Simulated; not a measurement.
# LiBr (Fm-3m): phonons and vibrational spectra

Aim: the vibrations of LiBr (Fm-3m), their spectra, and whether the structure is stable.

Calculated with an electronic-structure code; DFT PBE, scalar-relativistic, plane waves, PAW.

## Step 1: Starting point

It takes space group Fm-3m (No. 225, cubic). The conventional cell has a = 5.501 Å, b = 5.501 Å, c = 5.501 Å, α = 90.00°, β = 90.00°, γ = 90.00°. Nearest to Li lie 6 Br at 2.75 Å. Nearest to Br lie 6 Li at 2.75 Å. Farther neighbours and most contacts between anions are not listed.

Structure file:

```cif
data_structure
_symmetry_space_group_name_H-M 'Fm-3m'
_symmetry_Int_Tables_number 225
_cell_length_a 5.5013
_cell_length_b 5.5013
_cell_length_c 5.5013
_cell_angle_alpha 90.000
_cell_angle_beta 90.000
_cell_angle_gamma 90.000
_cell_volume 166.49
loop_
_atom_site_label
_atom_site_type_symbol
_atom_site_symmetry_multiplicity
_atom_site_Wyckoff_symbol
_atom_site_fract_x
_atom_site_fract_y
_atom_site_fract_z
_atom_site_occupancy
Li1 Li 4 a 0.00000 0.00000 0.00000 1
Br1 Br 4 b 0.50000 0.00000 0.00000 1
```

## Step 2: Bringing the structure to rest

Harmonic phonons are second derivatives at a point where the forces vanish, and they are wanted at zero stress, so atoms and cell are relaxed first.

Input file input.yaml:

```yaml
crystal:
  lattice:
    - [0.0, 2.75065, 2.75065]
    - [2.75065, 0.0, 2.75065]
    - [2.75065, 2.75065, 0.0]
  atoms:
    - { symbol: Li, position: [0.0, 0.0, 0.0] }
    - { symbol: Br, position: [0.5, 0.5, 0.5] }
kpoints:
  mp_grid: { grid: [6, 6, 6] }
hamiltonian:
  xc: pbe
scf:
  occupations: { method: gaussian, width: 0.02 }
output:
  forces: true
  stress: true
  eigenvalues: true
  write_density: true
  write_potential: true
  elf: true
  volumetric_format: npy
relax:
  adjacent_minimum: "off"
  f_tol: 0.005
  max_steps: 80
  cell: { stress_tol: 0.05 }
```

On the command line:

```console
$ dft run input.yaml --threads 4 --pin off --max-ram 7168MiB --backend cpu --events-out ev --progress --plain --runs-dir out
```

Numbers of over 12 decimals in the logs are rounded to 6 here.

Log:

```text
Engine: dft, aarch64-unknown-linux-gnu
Pseudopotentials: kind: paw
Pseudopotential: Li, paw, valence charge 3, recommended cutoff 420 eV (normal), Li.paw
Pseudopotential: Br, paw, valence charge 7, recommended cutoff 420 eV (normal), Br.paw
Functional definition: PBE
  parameter kappa = 0.804
  parameter beta = 0.066725
  exchange = pbe_x(kappa = kappa, mu = beta*pi^2/3)
  correlation = pbe_c(beta = beta)
Crystal: 2 atoms, lattice volume = 41.623 Å³
Basis set: ecut = 420 eV, 869 PW (Γ), exchange–correlation on 54×54×54 points (8 copies of the dense FFT grid, shifted against one another)
Bands: 9, of which v1, the nominal top of the filled ones, is band 5 counted from 1 (4 counted from 0)
Symmetry: 48 space group operations
Space group: Fm-3m (ITA 225), of the structure as read, at distance tolerance 3.5e-5 Å
k-points: 16 of 216
Non-local potential: Li, projectors of the file, l = 0: 3, l = 1: 2, l = 2: 1
Non-local potential: Br, projectors of the file, l = 0: 2, l = 1: 2, l = 2: 2
PAW form: soft (Blöchl's): semilocal exchange-correlation on the pseudo side does not see the compensation charge
PAW one-centre angular grid: Li, 110 points (default); XC on 64 Gauss nodes
PAW one-centre angular grid: Br, 110 points (default); XC on 64 Gauss nodes
Initial density: superposition of atomic densities (neutral atoms: chi_scale 0, normalization atom), corrected by the library's trained network
Initial wavefunctions: pseudopotential atomic-orbital guess
Functional: x = pbe(κ = 0.804, μ = 0.219515), c = pbe(β = 0.066725)
SCF iter   1: F=—  HF=-2990.959014 eV  |F-HF|=—  |Δ(HF+E_count)|=         —  Δρ=4.09e-4  dr2=1.17e-4  ethr=1.77e-3  ⟨swp⟩=7.1  Hψ=1091  notcnv=0
preconditioner: auto → none  [insulator: Δε(μ)=4.935 eV  Ē_g=12.920 eV  σ=0.020 eV  W_gap=1.00  n_scr=8 (ndim 8)  ℏωp=16.3 eV  f_vac=0.000  D(μ)=0.00/eV (n_scr^D=0)  ε∞_Penn≈2.6]
SCF iter   2: F=—  HF=-2990.959029 eV  |F-HF|=—  |Δ(HF+E_count)|=   1.53e-5  Δρ=1.20e-4  dr2=6.25e-6  ethr=1.17e-6  ⟨swp⟩=2.7  Hψ=384  notcnv=0
SCF iter   3: F=—  HF=-2990.959036 eV  |F-HF|=—  |Δ(HF+E_count)|=   7.33e-6  Δρ=4.10e-5  dr2=2.93e-7  ethr=6.25e-8  ⟨swp⟩=2.4  Hψ=217  notcnv=0
iter 4 did not close the SCF: its close was put off for the readings that it lacked (scf_convergence_deferred on its scf_iter line)
SCF iter   4: F=-2990.959037 eV  HF=-2990.959037 eV  |F-HF|=2.80e-8  |Δ(HF+E_count)|=   2.63e-7  Δρ=7.92e-6  dr2=4.37e-8  ethr=2.93e-9  ⟨swp⟩=2.0  Hψ=224  notcnv=0
iter 5 did not close the SCF: its close was put off for the readings that it lacked (scf_convergence_deferred on its scf_iter line)
SCF iter   5: F=-2990.959037 eV  HF=-2990.959037 eV  |F-HF|=4.16e-10  |Δ(HF+E_count)|=   1.19e-8  Δρ=1.11e-6  dr2=2.89e-10  ethr=4.37e-10  ⟨swp⟩=2.1  Hψ=199  notcnv=0
SCF iter   6: F=-2990.959037 eV  HF=-2990.959037 eV  |F-HF|=4.55e-13  |Δ(HF+E_count)|=  3.68e-10  Δρ=6.68e-8  dr2=8.77e-13  ethr=2.89e-12  ⟨swp⟩=5.0  Hψ=694  notcnv=0
SCF 1 converged in 6 iterations: F = -2990.959037 eV  dr2 = 8.77e-13
  greatest PAW one-centre occupation: 1.000 electrons in one spin orbital (limit 2), on the Li atom at site 0 (counted from 0), in its partial waves of l = 0
relax step   1: F+E_penalty+E_count = -2990.95903662 eV  Δ(F+E_penalty+E_count) = +0.000e0 eV  max|allowed force component| = 2.994e-29 eV/Å  Δτ_max = 0.0000 Å  P = +0.143 GPa  Ω = 41.623 Å³  (6 SCF iters, accepted)
Crystal: 2 atoms, lattice volume = 41.849 Å³
Initial density: handed on by an earlier stage of this run
Initial wavefunctions: those handed on with the density
iter 1 solved again at ethr=7.26e-8 eV; its pass at ethr=3.10e-3 eV (dr2=7.26e-6 eV) is discarded
SCF iter   1: F=—  HF=-2990.959120 eV  |F-HF|=—  |Δ(HF+E_count)|=         —  Δρ=1.05e-4  dr2=7.93e-6  ethr=7.26e-8  ⟨swp⟩=3.2  Hψ=1271  notcnv=0
preconditioner: auto → none  [insulator: Δε(μ)=4.917 eV  Ē_g=12.900 eV  σ=0.020 eV  W_gap=1.00  n_scr=8 (ndim 8)  ℏωp=16.2 eV  f_vac=0.000  D(μ)=0.00/eV (n_scr^D=0)  ε∞_Penn≈2.6]
SCF iter   2: F=—  HF=-2990.959128 eV  |F-HF|=—  |Δ(HF+E_count)|=   7.71e-6  Δρ=4.81e-5  dr2=1.34e-6  ethr=7.26e-8  ⟨swp⟩=2.0  Hψ=224  notcnv=0
SCF iter   3: F=—  HF=-2990.959128 eV  |F-HF|=—  |Δ(HF+E_count)|=   4.76e-7  Δρ=9.63e-6  dr2=5.21e-8  ethr=1.34e-8  ⟨swp⟩=2.0  Hψ=209  notcnv=0
SCF iter   4: F=-2990.959128 eV  HF=-2990.959128 eV  |F-HF|=9.73e-10  |Δ(HF+E_count)|=  9.10e-10  Δρ=1.67e-6  dr2=1.01e-9  ethr=5.12e-10  ⟨swp⟩=8.9  Hψ=866  notcnv=0
SCF 2 converged in 4 iterations: F = -2990.959128 eV  dr2 = 1.01e-9
relax step   2: F+E_penalty+E_count = -2990.95912771 eV  Δ(F+E_penalty+E_count) = -9.110e-5 eV  max|allowed force component| = 5.278e-30 eV/Å  Δτ_max = 0.0000 Å  P = +0.003 GPa  Ω = 41.849 Å³  energy of the carried Pulay correction = -1.092e-5 eV  (4 SCF iters, dr2 threshold 5.12e-8 eV, accepted)
Initial wavefunctions: pseudopotential atomic-orbital guess (no wavefunctions were taken with the density)
iter 1 solved again at ethr=3.01e-5 eV; its pass at ethr=3.10e-3 eV (dr2=3.01e-3 eV) is discarded
SCF iter   1: F=—  HF=-2990.959116 eV  |F-HF|=—  |Δ(HF+E_count)|=         —  Δρ=3.71e-5  dr2=1.82e-8  ethr=3.01e-5  ⟨swp⟩=1.9  Hψ=1362  notcnv=0
eigensolver tolerance schedule: the retry pair's looser diagonalisation over-reported the residual by 165329.74 of it (diagonalisation noise at an unbounded share of the residual, at the tolerance the schedule requests for it); recorded, not acted on — ethr = c·dr2/N_el stays at c = 1.0e-1
preconditioner: auto → none  [insulator: Δε(μ)=4.914 eV  Ē_g=12.898 eV  σ=0.020 eV  W_gap=1.00  n_scr=8 (ndim 8)  ℏωp=16.2 eV  f_vac=0.000  D(μ)=0.00/eV (n_scr^D=0)  ε∞_Penn≈2.6]
SCF iter   2: F=—  HF=-2990.959141 eV  |F-HF|=—  |Δ(HF+E_count)|=   2.54e-5  Δρ=1.85e-5  dr2=4.97e-9  ethr=1.82e-10  ⟨swp⟩=4.0  Hψ=353  notcnv=0
SCF iter   3: F=—  HF=-2990.959143 eV  |F-HF|=—  |Δ(HF+E_count)|=   2.29e-6  Δρ=8.70e-6  dr2=1.14e-9  ethr=4.97e-11  ⟨swp⟩=2.7  Hψ=229  notcnv=0
SCF iter   4: F=-2990.959144 eV  HF=-2990.959144 eV  |F-HF|=4.50e-11  |Δ(HF+E_count)|=   6.43e-7  Δρ=1.03e-7  dr2=1.76e-12  ethr=1.00e-12  ⟨swp⟩=5.9  Hψ=925  notcnv=0
SCF 3 converged in 4 iterations: F = -2990.959144 eV  dr2 = 1.76e-12
relax step   3: F+E_penalty+E_count = -2990.95914407 eV  Δ(F+E_penalty+E_count) = -1.636e-5 eV  max|allowed force component| = 4.536e-30 eV/Å  Δτ_max = 0.0000 Å  P = +0.002 GPa  Ω = 41.849 Å³  stress off target by 1.88e-3 GPa  SCF on the basis re-selected at this cell (its energy is not comparable with the rows above)  (4 SCF iters)
basis re-selected at this cell: Δ(F+E_penalty+E_count) = -1.636e-5 eV, ΔP = -0.001 GPa vs the last step (what re-selecting the basis moved, of the pressure what is left beyond the Pulay correction that the steps carried, after the strain that the cell walked since its last selection, with what the two solves' SCF thresholds leave and, on support functions, any second-order correction that the steps lacked; it is no m [...]
SCF converged after 4 iterations
Free energy (F): -2990.959144 eV
Harris-Foulkes:  -2990.959144 eV  (|F-HF|=4.50e-11)
Internal energy: -2990.959144 eV  (E = F + TS)
E sigma→0 (E₀):  -2990.959144 eV
Fermi energy:    4.450427 eV
--- Per-component energies (eV) ---
  E_band       = -102.553029
  E_kinetic    = 155.558285
  E_local      = -313.180121  (includes V_loc(G=0)·N_el)
  E_nonlocal   = 37.097714
  E_hartree    = 80.292735
  E_xc         = -275.912897
  E_vxc        = -118.273164  (∫ρ·V_xc dr)
  E_paw        = -2267.624265  (= ΣΔE_a)
  E_vpaw       = -24.341240  (= ΣTr[D̂ρ^β])
  E_aug_tail   = 0.000022  (compensation charges beyond the density's cutoff)
  E_ewald      = -407.190618
  E_smearing   = -0.000000  (= −TS)
  E_closure    = 0.000000  (closes the sum)
  Σ components = -2990.959144   (vs F -2990.959144, Δ=0.00e0)
--- Forces (eV/Å), atoms counted from 1 ---
  atom   1  Li    -0.00000000     0.00000000    -0.00000000
  atom   2  Br     0.00000000    -0.00000000     0.00000000
  max |Σ_I F_I| component: 8.81e-30 eV/Å
--- Stress (GPa, compression-positive) ---
        0.001880      -0.000000      -0.000000
       -0.000000       0.001880      -0.000000
       -0.000000      -0.000000       0.001880
  P = ⅓ Tr σ = 0.0019 GPa (0.019 kbar)
--- Band table (eV; the first three rows and the last of 16) ---
  k-point 0: bands = ["-42.4027", "-11.4205", "1.9932", "1.9932", "1.9932", "6.9075", "12.5020", "12.5020", "12.5020"]
  k-point 1: bands = ["-42.4024", "-11.3129", "1.0626", "1.9227", "1.9227", "7.6883", "11.5597", "11.9514", "11.9514"]
  k-point 2: bands = ["-42.4020", "-11.0815", "-0.2957", "1.7935", "1.7935", "7.8543", "10.5922", "10.5922", "12.4778"]
  k-point 15: bands = ["-42.4014", "-10.7726", "-0.5138", "0.3258", "0.8654", "9.1303", "10.3082", "11.7587", "12.5097"]
--- Relaxed structure (2 steps of the walk, 2 accepted, 1 SCFs on fresh bases) ---
  F+E_penalty+E_count = -2990.95914407 eV   max|allowed force component| = 4.536e-30 eV/Å   (the final SCF, on the basis selected at the relaxed cell)
  cell:  # Å, volume = 41.8489 Å³
    - [0, 2.755612, 2.755612]
    - [2.755612, 0, 2.755612]
    - [2.755612, 2.755612, 0]
  atoms:
    - { symbol: Li, position: [0, 0, 0] }
    - { symbol: Br, position: [0.5, 0.5, 0.5] }
```

Run time: 0.8 s. Hardware: 4 threads of Arm Neoverse V1, shared host; peak memory 0.29 GiB; 2.3 s of CPU time.

Step by step:

```
step  energy less that of the first step (eV)  largest force component (eV/Å)  pressure (GPa)  volume (Å³)
   1                                   0.0000                          0.0000            0.14        41.62
   2                                  -0.0001                          0.0000            0.00        41.85
  3*                                  -0.0001                          0.0000            0.00        41.85
```

Relaxation steps marked * repeat the geometry before them on a plane-wave basis chosen anew for their cell, so energy and pressure can jump there.

Forces are held to the 48 operations that the run works with; a distortion that breaks them can't arise in this run.

```
conventional cell, symmetrised  before  after  change
                         a (Å)   5.501  5.511  +0.2 %
                         b (Å)   5.501  5.511  +0.2 %
                         c (Å)   5.501  5.511  +0.2 %
              volume (Å³/atom)   20.81  20.92  +0.5 %
```

The relaxed structure:

```
Li Br
1.0
     0.00000    2.75561    2.75561
     2.75561    0.00000    2.75561
     2.75561    2.75561    0.00000
Li Br
1 1
Direct
  0.00000 0.00000 0.00000
  0.50000 0.50000 0.50000
```

This step gave:

- pressure: 0.001880 GPa
- gap on the k-mesh: 4.914 eV
- volume per atom: 20.92 Å³
- direct gap on mesh: 4.914 eV

ELF in the ac plane of the conventional cell at fractional y = 0.000, with atoms of Li and Br within 0.2 Å of it. It is the smooth field of the valence electrons, not physical close to the nuclei.

Values in units of 1e-1, 15 rows by 15 columns, each cell a mean:
```
9.1 4.5 0.5 4.5 8.0 8.5 4.9 1.2 2.7 7.7 8.5 6.6 1.6 1.9 7.9
2.4 0.6 0.4 3.0 6.8 8.4 8.1 6.8 7.6 8.6 7.8 4.8 1.1 0.4 1.9
1.7 1.5 0.8 1.2 3.9 7.0 8.3 8.6 8.5 7.8 5.5 1.9 0.7 1.1 1.6
6.8 5.8 3.3 1.1 1.3 3.7 6.2 7.1 6.8 5.0 2.0 0.7 1.9 4.8 6.6
8.6 8.2 6.8 3.5 1.0 0.9 1.7 1.9 1.8 1.1 0.7 2.0 5.5 7.8 8.5
7.1 8.2 8.3 6.5 2.7 0.4 0.6 2.2 1.5 0.3 1.1 5.0 7.8 8.6 7.7
1.5 5.4 8.5 7.9 4.1 0.5 4.6 8.9 7.4 1.5 1.8 6.8 8.5 7.6 2.7
0.3 4.2 8.5 8.1 4.3 0.7 6.4 9.8 8.9 2.2 1.9 7.1 8.6 6.8 1.2
3.9 7.1 8.6 7.5 3.6 0.5 2.8 6.4 4.6 0.6 1.7 6.2 8.3 8.1 4.9
8.5 8.6 7.9 5.4 1.7 0.4 0.5 0.7 0.5 0.4 0.9 3.7 7.0 8.4 8.5
8.2 7.6 5.4 2.1 0.7 1.7 3.6 4.3 4.1 2.7 1.0 1.3 3.9 6.8 8.0
4.7 3.8 1.7 0.7 2.1 5.4 7.5 8.1 7.9 6.5 3.5 1.1 1.2 3.0 4.5
0.7 0.5 0.4 1.7 5.4 7.9 8.6 8.5 8.5 8.3 6.8 3.3 0.8 0.4 0.5
5.8 2.3 0.5 3.8 7.6 8.6 7.1 4.2 5.4 8.2 8.2 5.8 1.5 0.6 4.5
9.7 5.8 0.7 4.7 8.2 8.5 3.9 0.3 1.5 7.1 8.6 6.8 1.7 2.4 9.1
```
Columns run along a (5.5 Å), rows up along c (5.5 Å), edges of the conventional cell, whose origin can differ from the input's. Atoms in or near the plane, at fractional coordinates: Li at (0.00, 0.00), Li at (0.50, 0.50), Br at (0.50, 0.00), Br at (0.00, 0.50).

Valence density in the ac plane of the conventional cell at fractional y = 0.000, with atoms of Li and Br within 0.2 Å of it. It is the smooth field of the valence electrons, not physical close to the nuclei.

Ten steps, logarithmic in the rise over the least value, from '0' (0.0 e/Å³) to '9' (7.1 e/Å³), each cell a mean:
```
850135545542028
310024555531002
000012444320000
211001222100012
442100000000234
554200132001355
455310587202455
355311798302454
555310375102455
553100010001245
332000111000123
110001333210001
000023555421000
630135555541015
960135534542038
```
Columns run along a (5.5 Å), rows up along c (5.5 Å), edges of the conventional cell, whose origin can differ from the input's. Atoms in or near the plane, at fractional coordinates: Li at (0.00, 0.00), Li at (0.50, 0.50), Br at (0.50, 0.00), Br at (0.00, 0.50).

Electrostatic potential energy in the ac plane of the conventional cell at fractional y = 0.000, with atoms of Li and Br within 0.2 Å of it. With pseudopotentials it is smooth inside the atoms' cores, unlike the true potential.

Ten even steps from '0' (-72 eV) to '9' (7 eV), each cell a mean:
```
579996100489986
789998534799998
999999988999999
999999999999999
899999999999998
368999888999974
027999756899840
016998645899830
138999767899951
689999989999986
999999999999999
999999999999999
999999867899999
689998312699987
469996100389975
```
Columns run along a (5.5 Å; values clipped at the 3rd and 97th percentile), rows up along c (5.5 Å), edges of the conventional cell, whose origin can differ from the input's. Atoms in or near the plane, at fractional coordinates: Li at (0.00, 0.00), Li at (0.50, 0.50), Br at (0.50, 0.00), Br at (0.00, 0.50).

In this step the volume went from 20.81 to 20.92 Å³/atom.

## Step 3: Relaxing to small forces for the phonons

Phonons need a cell at rest on their own settings, so the relaxation is repeated with tight tolerances on forces and stress, using the mesh and the filling of the phonon run that follows.

Input file input.yaml:

```yaml
crystal:
  lattice:
    - [0.0, 2.755611591, 2.755611591]
    - [2.755611591, 0.0, 2.755611591]
    - [2.755611591, 2.755611591, 0.0]
  atoms:
    - { symbol: Li, position: [0.0, 0.0, 0.0] }
    - { symbol: Br, position: [0.5, 0.5, 0.5] }
kpoints:
  mp_grid: { grid: [6, 6, 6] }
hamiltonian:
  xc: pbe
scf:
  occupations: { method: fixed }
output:
  forces: true
  stress: true
  eigenvalues: true
relax:
  adjacent_minimum: "off"
  f_tol: 0.001
  max_steps: 60
  cell: { stress_tol: 0.01 }
```

Log:

```text
[...]
Crystal: 2 atoms, lattice volume = 41.849 Å³
Basis set: ecut = 420 eV, 869 PW (Γ), exchange–correlation on 54×54×54 points (8 copies of the dense FFT grid, shifted against one another)
Bands: 9, of which v1, the nominal top of the filled ones, is band 5 counted from 1 (4 counted from 0)
Symmetry: 48 space group operations
[...]
k-points: 16 of 216
[...]
P = ⅓ Tr σ = 0.0019 GPa (0.019 kbar)
--- Band table (eV; the first three rows and the last of 16) ---
[...]
--- Relaxed structure (1 steps of the walk, 1 accepted, 1 SCFs on fresh bases) ---
[...]
cell:  # Å, volume = 41.8489 Å³
    - [0.0, 2.755611591, 2.755611591]
    - [2.755611591, 0.0, 2.755611591]
    - [2.755611591, 2.755611591, 0.0]
  atoms:
    - { symbol: Li, position: [0.0, 0.0, 0.0] }
    - { symbol: Br, position: [0.5, 0.5, 0.5] }
[key lines of the parts left out:]
SCF converged after 9 iterations
Free energy (F): -2990.959144 eV
Fermi energy:    1.993217 eV
```

Wall time 0.61 s (4 threads); peak memory 0.28 GiB; 1.7 s of CPU time.

Little changed from the start: no atom moved by 0.005 Å and no cell edge by 0.1 %.

Numbers from this step:

```
pressure : 0.001879 GPa
```

The forces vanish by symmetry and the pressure is 0.002 GPa, within the tolerances set. The cell now holds 20.92 Å³/atom.

(Part 1 of 2 ends here.)

[Logs are printed without paths, hosts, clocks, repeated set-up lines and the standing remarks that a program may print on its own settings, such as how far it seeks lower states.]

[Hosts, paths, dates, database ids (printed as entryN), source tags and the programs' standing remarks are cut or masked in the printed files.]
